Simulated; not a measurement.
**CaI2 (P-3m1): the host for defect calculations**

Before any defect goes in: CaI2 (P-3m1) at rest, and how it screens a charge.

Method: plane-wave PAW DFT, PBEsol; relaxation of the host's cell and atoms; PAW set soft_1, in the first sound run; inputs show where later runs differ.

**1. The starting structure**

Symmetry: P-3m1, No. 164, trigonal system. Conventional cell: a = 4.529 Å, b = 4.529 Å, c = 7.210 Å, α = 90.00°, β = 90.00°, γ = 120.00°. Nearest to Ca lie 6 I at 3.15 Å. Nearest to I lie 3 Ca at 3.15 Å. Farther neighbours and most contacts between anions are not listed.

**2. Host cell relaxation**

Cell and atoms are relaxed together, until forces and stress fall under their thresholds.

The input, cell/input.yaml:

```yaml
crystal:
  lattice:
    - [4.5289655, 0.0, 0.0]
    - [-2.2644828, 3.9221992, 0.0]
    - [0.0, 0.0, 7.20983]
  atoms:
    - { symbol: Ca, position: [0.0, 0.0, 0.0] }
    - { symbol: I, position: [0.33333333, 0.66666667, 0.24430237] }
    - { symbol: I, position: [0.66666667, 0.33333333, 0.75569763] }
basis:
  ecutwfc: 420
  xc_grid: 2
hamiltonian:
  xc: pbesol
  pseudopotentials: { kind: paw, paw: { folder: soft_1 }, xc_functional: pbe }
kpoints:
  mp_grid: { grid: [7, 7, 4] }
scf:
  occupations: { method: fixed }
  max_iter: 100
relax:
  f_tol: 0.005
  max_steps: 60
  cell: {}
output:
  forces: true
  stress: true
checkpoint:
  write: "../cell.run"
  compress: false
  write_wavefunctions: false
  write_every: 100000
```

On the command line:

```console
dft run input.yaml --threads 6 --pin off --max-ram 65945MiB --backend cpu --events-out ev --progress --plain --runs-dir out
```

Numbers of over 12 decimals in the logs are rounded to 6 here.

What it wrote:

```text
[... repeated set-up lines and file paths are left out, and long positions are rounded to six places ...]
Engine: dft, x86_64-unknown-linux-gnu
Pseudopotentials: kind: paw
Pseudopotential: Ca, paw, valence charge 10, recommended cutoff 420 eV (normal), soft_1/Ca.paw
Pseudopotential: I, paw, valence charge 17, recommended cutoff 420 eV (normal), soft_1/I.paw
Functional definition: PBEsol
  exchange = pbesol_x
  correlation = pbesol_c
Crystal: 3 atoms, lattice volume = 128.072 Å³
Basis set: ecut = 420 eV, 2503 PW (Γ), exchange–correlation on 64×64×100 points (8 copies of the dense FFT grid, shifted against one another)
Bands: 27, of which v1, the nominal top of the filled ones, is band 22 counted from 1 (21 counted from 0)
Symmetry: 12 space group operations
Space group: P-3m1 (ITA 164), of the structure as read, at distance tolerance 5.0e-5 Å
k-points: 28 of 196
Non-local potential: Ca, projectors of the file, l = 0: 3, l = 1: 2, l = 2: 2
Non-local potential: I, projectors of the file, l = 0: 2, l = 1: 2, l = 2: 2, l = 3: 1
PAW form: soft (Blöchl's): semilocal exchange-correlation on the pseudo side does not see the compensation charge
PAW frozen core: Ca, regenerated for the run's functional, and the local potential with it (the file was generated under x = pbe(κ = 0.804, μ = 0.219515), c = pbe(β = 0.066725))
PAW frozen core: I, regenerated for the run's functional, and the local potential with it (the file was generated under x = pbe(κ = 0.804, μ = 0.219515), c = pbe(β = 0.066725))
PAW one-centre angular grid: Ca, 110 points (default); XC on 64 Gauss nodes
PAW one-centre angular grid: I, 590 points (default); XC on 64 Gauss nodes
Initial density: superposition of atomic densities (chi_scale 0.1, normalization cell, long waves kept (reshape's long-wave potential 0.12 eV rms))
Initial wavefunctions: pseudopotential atomic-orbital guess
Functional: x = pbesol(κ = 0.804, μ = 0.123457), c = pbesol(β = 0.046)
SCF iter   1: F=—  HF=-16667.769440 eV  |F-HF|=—  |Δ(HF+E_count)|=         —  Δρ=7.41e-2  dr2=2.52e1  ethr=3.10e-3  ⟨swp⟩=7.3  Hψ=3388  notcnv=0  defer=67
preconditioner: auto → Resta (q_TF=auto, 2.283 Å⁻¹)  ε∞=6.1  [insulator: Δε(μ)=0.481 eV  Ē_g=5.796 eV  n_scr=22 (ndim 8)  ℏωp=13.1 eV  f_vac=0.108  ε∞_Penn≈6.1]
SCF iter   2: F=—  HF=-16663.426330 eV  |F-HF|=—  |Δ(HF+E_count)|=    4.34e0  Δρ=1.15e-2  dr2=4.81e-1  ethr=3.10e-3  ⟨swp⟩=7.3  Hψ=2536  notcnv=0  defer=67
SCF iter   3: F=—  HF=-16663.381972 eV  |F-HF|=—  |Δ(HF+E_count)|=   4.44e-2  Δρ=6.76e-3  dr2=1.55e-1  ethr=1.09e-3  ⟨swp⟩=2.6  Hψ=1087  notcnv=0  defer=42
automatic band count: iteration 3 solves 26 bands in place of 27: the levels show a gap, and the empty bands left out lie too high to hold charge; the band table lists the bands solved (type scf.n_extra_bands for more)
SCF iter   4: F=—  HF=-16663.368673 eV  |F-HF|=—  |Δ(HF+E_count)|=   1.33e-2  Δρ=1.84e-3  dr2=9.99e-3  ethr=3.53e-4  ⟨swp⟩=4.1  Hψ=1183  notcnv=0  defer=52
SCF iter   5: F=—  HF=-16663.370823 eV  |F-HF|=—  |Δ(HF+E_count)|=   2.15e-3  Δρ=5.51e-4  dr2=1.02e-3  ethr=2.27e-5  ⟨swp⟩=2.9  Hψ=1066  notcnv=0  defer=55
SCF iter   6: F=—  HF=-16663.372136 eV  |F-HF|=—  |Δ(HF+E_count)|=   1.31e-3  Δρ=2.05e-4  dr2=1.13e-4  ethr=2.31e-6  ⟨swp⟩=3.1  Hψ=1096  notcnv=0  defer=52
SCF iter   7: F=—  HF=-16663.372396 eV  |F-HF|=—  |Δ(HF+E_count)|=   2.60e-4  Δρ=7.44e-5  dr2=1.97e-5  ethr=2.57e-7  ⟨swp⟩=3.1  Hψ=1519  notcnv=0  defer=51
SCF iter   8: F=—  HF=-16663.372420 eV  |F-HF|=—  |Δ(HF+E_count)|=   2.47e-5  Δρ=3.02e-5  dr2=2.75e-6  ethr=4.48e-8  ⟨swp⟩=2.0  Hψ=1345  notcnv=0  defer=49
SCF iter   9: F=—  HF=-16663.372428 eV  |F-HF|=—  |Δ(HF+E_count)|=   8.12e-6  Δρ=8.05e-6  dr2=1.88e-7  ethr=6.25e-9  ⟨swp⟩=2.3  Hψ=970  notcnv=0  defer=50
SCF iter  10: F=-16663.372429 eV  HF=-16663.372429 eV  |F-HF|=4.10e-8  |Δ(HF+E_count)|=   4.92e-7  Δρ=3.09e-6  dr2=2.05e-8  ethr=2.27e-10  ⟨swp⟩=5.3  Hψ=2580  notcnv=0
SCF 1 converged in 10 iterations: F = -16663.372429 eV  dr2 = 2.05e-8
  greatest PAW one-centre occupation: 0.999 electrons in one spin orbital (limit 2), on the I atom at site 2 (counted from 0), in its partial waves of l = 2
relax step   1: F+E_penalty+E_count = -16663.37242894 eV  Δ(F+E_penalty+E_count) = +0.000e0 eV  max|allowed force component| = 1.444e-1 eV/Å  Δτ_max = 0.0000 Å  P = -0.952 GPa  Ω = 128.072 Å³  (10 SCF iters, dr2 threshold 1.00e-7 eV, accepted)
[... the SCF cycles and remarks between the steps are left out from here to the last step ...]
relax step   2: F+E_penalty+E_count = -16663.38829521 eV  Δ(F+E_penalty+E_count) = -1.587e-2 eV  max|allowed force component| = 3.041e-3 eV/Å  Δτ_max = 0.0128 Å  P = -0.257 GPa  Ω = 124.729 Å³  energy of the carried Pulay correction = +2.104e-4 eV  (6 SCF iters, dr2 threshold 3.00e-7 eV, accepted)
relax step   3: F+E_penalty+E_count = -16663.39165921 eV  Δ(F+E_penalty+E_count) = -3.364e-3 eV  max|allowed force component| = 2.048e-3 eV/Å  Δτ_max = 0.0331 Å  P = +0.017 GPa  Ω = 121.231 Å³  energy of the carried Pulay correction = +4.377e-4 eV  (6 SCF iters, dr2 threshold 2.79e-7 eV, accepted)
Basis set: ecut = 420 eV, 2345 PW (Γ), exchange–correlation on 60×60×96 points (8 copies of the dense FFT grid, shifted against one another)
Initial wavefunctions: pseudopotential atomic-orbital guess (no wavefunctions were taken with the density)
iter 1 solved again at ethr=3.60e-7 eV; its pass at ethr=3.10e-3 eV (dr2=1.58e-4 eV) is discarded
SCF iter   1: F=—  HF=-16663.391200 eV  |F-HF|=—  |Δ(HF+E_count)|=         —  Δρ=4.08e-5  dr2=4.44e-7  ethr=3.60e-7  ⟨swp⟩=4.3  Hψ=5476  notcnv=0  defer=83
SCF iter   2: F=—  HF=-16663.391189 eV  |F-HF|=—  |Δ(HF+E_count)|=   1.07e-5  Δρ=1.96e-5  dr2=9.01e-8  ethr=1.01e-9  ⟨swp⟩=2.3  Hψ=1381  notcnv=0  defer=83
SCF iter   3: F=—  HF=-16663.391189 eV  |F-HF|=—  |Δ(HF+E_count)|=   1.97e-7  Δρ=3.13e-6  dr2=4.05e-9  ethr=2.05e-10  ⟨swp⟩=2.0  Hψ=1344  notcnv=0  defer=82
SCF iter   4: F=—  HF=-16663.391189 eV  |F-HF|=—  |Δ(HF+E_count)|=   1.55e-8  Δρ=4.62e-7  dr2=5.20e-10  ethr=9.20e-12  ⟨swp⟩=2.0  Hψ=952  notcnv=0  defer=83
SCF iter   5: F=—  HF=-16663.391189 eV  |F-HF|=—  |Δ(HF+E_count)|=   1.32e-9  Δρ=1.87e-7  dr2=1.22e-10  ethr=1.18e-12  ⟨swp⟩=2.0  Hψ=1012  notcnv=0  defer=83
SCF iter   6: F=-16663.391189 eV  HF=-16663.391189 eV  |F-HF|=7.28e-12  |Δ(HF+E_count)|=  3.97e-10  Δρ=7.22e-8  dr2=7.89e-12  ethr=1.00e-12  ⟨swp⟩=7.5  Hψ=3423  notcnv=0
SCF 4 converged in 6 iterations: F = -16663.391189 eV  dr2 = 7.89e-12
relax step   4: F+E_penalty+E_count = -16663.39118935 eV  Δ(F+E_penalty+E_count) = +4.699e-4 eV  max|allowed force component| = 2.045e-3 eV/Å  Δτ_max = 0.0000 Å  P = +0.018 GPa  Ω = 121.231 Å³  stress off target by 4.50e-2 GPa  SCF on the basis re-selected at this cell (its energy is not comparable with the rows above)  (6 SCF iters)
basis re-selected at this cell: Δ(F+E_penalty+E_count) = +4.699e-4 eV, ΔP = +0.001 GPa vs the last step (what re-selecting the basis moved, of the pressure what is left beyond the Pulay correction that the steps carried, after the strain that the cell walked [...]
SCF converged after 6 iterations
Free energy (F): -16663.391189 eV
Harris-Foulkes:  -16663.391189 eV  (|F-HF|=7.28e-12)
Internal energy: -16663.391189 eV  (E = F + TS)
E sigma→0 (E₀):  -16663.391189 eV
Fermi energy:    4.037068 eV
--- Per-component energies (eV) ---
  E_band       = -951.377029
  E_kinetic    = 572.957593
  E_local      = -5517.944983  (includes V_loc(G=0)·N_el)
  E_nonlocal   = 328.068490
  E_hartree    = 2389.641498
  E_xc         = -340.974146
  E_vxc        = -379.790890  (∫ρ·V_xc dr)
  E_paw        = -10253.269134  (= ΣΔE_a)
  E_vpaw       = -733.945251  (= ΣTr[D̂ρ^β])
  E_aug_tail   = -0.004998  (compensation charges beyond the density's cutoff)
  E_ewald      = -3842.808575
  E_core_change = 0.943066  (= ΣΔE_core)
  E_smearing   = -0.000000  (= −TS)
  E_closure    = 0.000000  (closes the sum)
  Σ components = -16663.391189   (vs F -16663.391189, Δ=0.00e0)
--- Forces (eV/Å), atoms counted from 1 ---
  atom   1  Ca     0.00000000     0.00000000     0.00000000
  atom   2  I     -0.00000000    -0.00000000     0.00204483
  atom   3  I      0.00000000     0.00000000    -0.00204483
  max |Σ_I F_I| component: 2.31e-18 eV/Å
--- Stress (GPa, compression-positive) ---
        0.044985       0.000000      -0.000000
        0.000000       0.044985       0.000000
       -0.000000       0.000000      -0.035635
  P = ⅓ Tr σ = 0.0181 GPa (0.181 kbar)
--- Relaxed structure (3 steps of the walk, 3 accepted, 1 SCFs on fresh bases) ---
  F+E_penalty+E_count = -16663.39118935 eV   max|allowed force component| = 2.045e-3 eV/Å   (the final SCF, on the basis selected at the relaxed cell)
  cell:  # Å, volume = 121.2307 Å³
    - [4.426510, 2.8214463003570465e-8, -9.20614494337494e-18]
    - [-2.213255, 3.833470, 0]
    - [-1.4655607234941854e-17, -8.461418969060031e-18, 7.144292]
  atoms:
    - { symbol: Ca, position: [0, 0, -3.208070973428975e-19] }
    - { symbol: I, position: [0.333333, 0.666667, 0.247120] }
    - { symbol: I, position: [0.666667, 0.333333, 0.752880] }
```

Elapsed: 3.4 s, on 6 threads of AMD EPYC 7R13 (Zen 3), shared host; peak memory 0.52 GiB; 14 s of CPU time.

Relaxation path:

| step | energy less that of the first step (eV) | largest force component (eV/Å) | pressure (GPa) | volume (Å³) |
| --- | --- | --- | --- | --- |
| 1 | 0.0000 | 0.1444 | -0.95 | 128.07 |
| 2 | -0.0159 | 0.0030 | -0.26 | 124.73 |
| 3 | -0.0192 | 0.0020 | 0.02 | 121.23 |
| 4* | -0.0188 | 0.0020 | 0.02 | 121.23 |

Relaxation steps marked * repeat the geometry before them on a plane-wave basis chosen anew for their cell, so energy and pressure can jump there.

The run keeps the 12 symmetry operations that it works with, so distortions that break them were not tested.

| conventional cell, symmetrised | before | after | change |
| --- | --- | --- | --- |
| a (Å) | 4.529 | 4.427 | -2.3 % |
| b (Å) | 4.529 | 4.427 | -2.3 % |
| c (Å) | 7.210 | 7.144 | -0.9 % |
| volume (Å³/atom) | 42.69 | 40.41 | -5.3 % |

The atoms that moved most (Å, as changes of fractional coordinates times the final cell):

| atom | dx | dy | dz | length |
| --- | --- | --- | --- | --- |
| I2 | 0.000 | 0.000 | 0.020 | 0.020 |
| I3 | 0.000 | 0.000 | -0.020 | 0.020 |

Final coordinates:

```
Ca I
1.0
     4.42651    0.00000    0.00000
    -2.21325    3.83347    0.00000
     0.00000    0.00000    7.14429
Ca I
1 2
Direct
  0.00000 0.00000 0.00000
  0.33333 0.66667 0.24712
  0.66667 0.33333 0.75288
```

This step gave:

```yaml
pressure: 0.01811 GPa
```

The relaxation ends with a largest force component of 0.0020 eV/Å and a pressure of 0.02 GPa.

**3. Dielectric tensors of the host**

The response to a uniform electric field gives the electronic dielectric tensor.

This step: plane-wave PAW DFPT, PBEsol; dielectric tensors, Born charges and zone-centre modes of the host; PAW set soft_1.

The input, eps/input.yaml:

```yaml
crystal:
  lattice:
    - [4.4265097167, 2.82e-08, 0.0]
    - [-2.2132548828, 3.8334698506, 0.0]
    - [0.0, 0.0, 7.1442921701]
  atoms:
    - { symbol: Ca, position: [0.0, 0.0, 0.0] }
    - { symbol: I, position: [0.3333333333, 0.6666666667, 0.2471198704] }
    - { symbol: I, position: [0.6666666667, 0.3333333333, 0.7528801296] }
basis:
  ecutwfc: 420
hamiltonian:
  xc: pbesol
  pseudopotentials: { kind: paw, paw: { folder: soft_1 }, xc_functional: pbe }
kpoints:
  mp_grid: { grid: [6, 6, 4] }
scf:
  occupations: { method: fixed }
  max_iter: 100
phonons:
  method: dfpt
  dielectric: true
  rigid_motions: translations
```

What it wrote:

```text
[...]
Crystal: 3 atoms, lattice volume = 121.231 Å³
Basis set: ecut = 420 eV, 2345 PW (Γ), exchange–correlation on 60×60×96 points (8 copies of the dense FFT grid, shifted against one another)
Bands: 27, of which v1, the nominal top of the filled ones, is band 22 counted from 1 (21 counted from 0)
Symmetry: 12 space group operations
k-points: 47 of 144 (irreducible under 2 space group operations, time reversal used)
[...]
SCF iter   1: F=—  HF=-16668.160633 eV  |F-HF|=—  |Δ(HF+E_count)|=         —  Δρ=7.85e-2  dr2=2.76e1  ethr=3.10e-3  ⟨swp⟩=7.4  Hψ=5632  notcnv=0  defer=117
[...]
SCF iter  13: F=-16663.391001 eV  HF=-16663.391001 eV  |F-HF|=1.46e-11  |Δ(HF+E_count)|=  1.64e-10  Δρ=6.86e-8  dr2=6.69e-12  ethr=1.00e-12  ⟨swp⟩=18.6  Hψ=10083  notcnv=0
SCF 1 converged in 13 iterations: F = -16663.391001 eV  dr2 = 6.69e-12
[...]
DFPT response loops at Γ: preconditioner auto → Resta (q_TF=auto, 2.304 Å⁻¹)  ε∞=4.1 (no band partly filled); β = 1.00, the filter's whole step (`scf.mixing.beta` (0.50) is not read by the response loops at its default; [...]
── the response to a field inside a basis, on 6×6×4 k-points: an SCF that follows is theirs, and a resumed run solves both again ──
Bands: 23, of which v1, the nominal top of the filled ones, is band 22 counted from 1 (21 counted from 0)
k-points: 42 of 144 (irreducible under 4 space group operations)
[...]
Eigensolver: Dense (42 Hₖ)
SCF iter   1: F=—  HF=-16663.369676 eV  |F-HF|=—  |Δ(HF+E_count)|=         —  Δρ=1.04e-4  dr2=3.00e-6  ethr=1.00e-1
[...]
SCF iter   3: F=-16663.369689 eV  HF=-16663.369689 eV  |F-HF|=4.34e-8  |Δ(HF+E_count)|=   3.56e-6  Δρ=4.06e-6  dr2=3.31e-8  ethr=2.48e-9
SCF 1 converged in 3 iterations: F = -16663.369689 eV  dr2 = 3.31e-8
[...]
SCF converged after 13 iterations
Free energy (F): -16663.391001 eV
[...]
Internal energy: -16663.391001 eV  (E = F + TS)
E sigma→0 (E₀):  -16663.391001 eV
Fermi energy:    4.037176 eV
[...]
--- Band table (eV; the first three rows and the last of 47) ---
[...]
[... further k-points left out ...]
--- Phonons (Γ-DFPT): 4 representative perturbations + reference, on 47 of 144 k-points (Σ response iterations 14) ---
  k mesh reduced under 2 symmetry operations, with k and −k counted as one. Each operation leaves every solved perturbation unchanged. A smaller set is not considered because the run solves the response to a homogeneous field
  ASR residual: 3.885e-5 → 0.000e0 eV/Å²; symmetrization residual: 9.520e-6 eV/Å²
  ASR residual per site (eV/Å²): 3.88e-5 1.64e-5 1.64e-5
  Γ frequencies (cm⁻¹): 0.00 0.00 0.00 68.46 68.46 90.00 156.95 156.95 208.51
  ε∞ (high-frequency dielectric tensor):
        3.920082     0.000000     0.000000
        0.000000     3.920082    -0.000000
        0.000000    -0.000000     3.492132
  ε⁰ (static dielectric tensor: ions relaxed, cell fixed):
        6.751720     0.000000     0.000000
        0.000000     6.751720    -0.000000
        0.000000    -0.000000     4.078793
  ε⁰ − ε∞ (ionic part):
        2.831638     0.000000     0.000000
        0.000000     2.831638    -0.000000
        0.000000    -0.000000     0.586662
  softest optical mode at Γ: 68.46 cm⁻¹; the repairs (sum rule, projections) moved no ω² at Γ by more than (0.92 cm⁻¹)²
  Born effective charges Z* (e; rows j = field, columns β = displacement):
    site 0:
         2.43890   -0.00000    0.00000
        -0.00000    2.43890   -0.00000
         0.00000   -0.00000    1.47479
    site 1:
        -1.21945    0.00000   -0.00000
         0.00000   -1.21945    0.00000
        -0.00000    0.00000   -0.73740
    site 2:
        -1.21945    0.00000   -0.00000
         0.00000   -1.21945    0.00000
        -0.00000    0.00000   -0.73740
  Z* charge neutrality: 4.159e-3 e pre-enforcement
  solved inside a basis spanned on kpoints, on 6×6×4 k-points, its susceptibility summed on 10×10×6: ε∞ is read to err by 1.1e-2, Z* by 2.0e-2 e (field_mesh: kpoints solves on kpoints); Z* is corrected for what the basis lacks
  optical modes at Γ without the LO–TO term, one row a degenerate level:
      ω (cm⁻¹)  modes    IR ((D/Å)²/amu)
         68.46      2             0.0000
         90.00      1             0.0000
        156.95      2             7.9296
        208.51      1             1.4497
  optical modes at Γ + LO–TO along q̂ = [1.0000, 0.0000, 0.0000]:
      ω (cm⁻¹)  modes    IR ((D/Å)²/amu)
         68.46      2             0.0000
         90.00      1             0.0000
        156.95      1             3.9648
        205.98      1             3.9648
        208.51      1             1.4497
  optical modes at Γ + LO–TO along q̂ = [0.0000, 1.0000, 0.0000]:
      ω (cm⁻¹)  modes    IR ((D/Å)²/amu)
         68.46      2             0.0000
         90.00      1             0.0000
        156.95      1             3.9648
        205.98      1             3.9648
        208.51      1             1.4497
  optical modes at Γ + LO–TO along q̂ = [0.0000, 0.0000, 1.0000]:
      ω (cm⁻¹)  modes    IR ((D/Å)²/amu)
         68.46      2             0.0000
         90.00      1             0.0000
        156.95      2             7.9296
        225.34      1             1.4497
```

Run time: 31 s. Hardware: 6 threads; peak memory 0.98 GiB; 2.6 min of CPU time.

Reading the cycles: dr2 is the Hartree energy of the density residual (eV), the measure of convergence; HF is the Harris–Foulkes estimate of the energy, which meets the free energy F at convergence.

Electronic dielectric tensor:

```
3.92 0.00 0.00
0.00 3.92 0.00
0.00 0.00 3.49
```

Static dielectric tensor:

```
6.75 0.00 0.00
0.00 6.75 0.00
0.00 0.00 4.08
```

The principal values of the electronic dielectric tensor are 3.49, 3.92 and 3.92. The principal values of the static dielectric tensor are 4.08, 6.75 and 6.75.

(Part 1 of 4 ends here.)

[Logs are printed without paths, hosts, clocks, repeated set-up lines and the standing remarks that a program may print on its own settings, such as how far it seeks lower states.]

[Hosts, paths, dates, database ids (printed as entryN), source tags and the programs' standing remarks are cut or masked in the printed files.]

[Runs of the host that timed out are not shown.]

[For some hosts the program warned that the k-mesh of the response run may be too coarse for force constants and the static dielectric constant; such warnings are not always shown.]
